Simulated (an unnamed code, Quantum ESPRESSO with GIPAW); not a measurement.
# Working through the 73Ge shielding tensor of GeF2

A GIPAW calculation (PBEsol, plane-wave PAW, Quantum ESPRESSO with GIPAW in a patched development version; no macroscopic shape term) gives this shielding tensor, in ppm and Cartesian axes, for one Ge site of GeF2 (atom 1; GeF2; site symmetry 1):

```
   1765.06      207.21       30.41
    214.71     1670.40      -41.91
     33.94      -36.20     1589.08
```

The cell is the P2_12_12_1 form of a database entry, atoms relaxed, static and at 0 K.

**Task.** Find the isotropic shielding, the principal values, span and skew, and the reduced anisotropy and asymmetry.

1. The isotropic value is a third of the trace: (1765.06 + 1670.40 + 1589.08) / 3 = 1674.8 ppm.

2. Line positions depend to first order on the symmetric part alone, (σ + σᵀ)/2. The antisymmetric part, at most 3.8 ppm here, drops out. Less the isotropic value, the symmetric part is

```
     90.21      210.96       32.17
    210.96       -4.45      -39.06
     32.17      -39.06      -85.77
```

3. For this traceless matrix D, let p = tr(D²)/6 = 18274 and q = det(D)/2 = 1594097. With φ = arccos(q / p^(3/2)) / 3 = 16.60°, the eigenvalues are 2√p cos(φ + 120°·m): 259.1, -62.6 and -196.5. So σ11 = 1478.4, σ22 = 1612.2 and σ33 = 1933.9 ppm.

4. Span Ω = σ33 − σ11 = 455.5 ppm. Skew κ = 3(σ_iso − σ22)/Ω = 0.41.

5. In the Haeberlen order, zz is the value farthest from σ_iso (1933.9), yy the nearest (1612.2). The reduced anisotropy is σ_zz − σ_iso = 259.1 ppm and η = (σ_yy − σ_xx)/(σ_zz − σ_iso) = 0.52.

6. From the shielding alone, a static powder pattern of a rigid site is 455.5 ppm wide, with its peak 321.7 ppm from the most shielded edge; the quadrupolar coupling of this nucleus reshapes it and can swamp it.

Wall times in the study that this comes from, which may hold more runs than are used here (PBEsol, GeF2, 12 atoms, k-mesh 4×4×2, cutoff 55 Ry), all on 4 MPI ranks of Arm Neoverse V2, shared host:

| program | run | wall time |
| --- | --- | --- |
| Quantum ESPRESSO | SCF | 26 s |
| Quantum ESPRESSO's gipaw.x | NMR shieldings | 4.5 min |

Each time is that of one step. Some steps read the files of earlier runs, which need not all be listed here.

[Banner, clock, file and message-heading lines were taken out of the pw.x and gipaw.x logs.]

[Logs are printed without paths, hosts, clocks, repeated set-up lines and the standing remarks that a program may print on its own settings, such as how far it seeks lower states.]

[Hosts, paths, dates, database ids (printed as entryN), source tags and the programs' standing remarks are cut or masked in the printed files.]

[This study's Quantum ESPRESSO runs used a patched development version (8.0dev).]
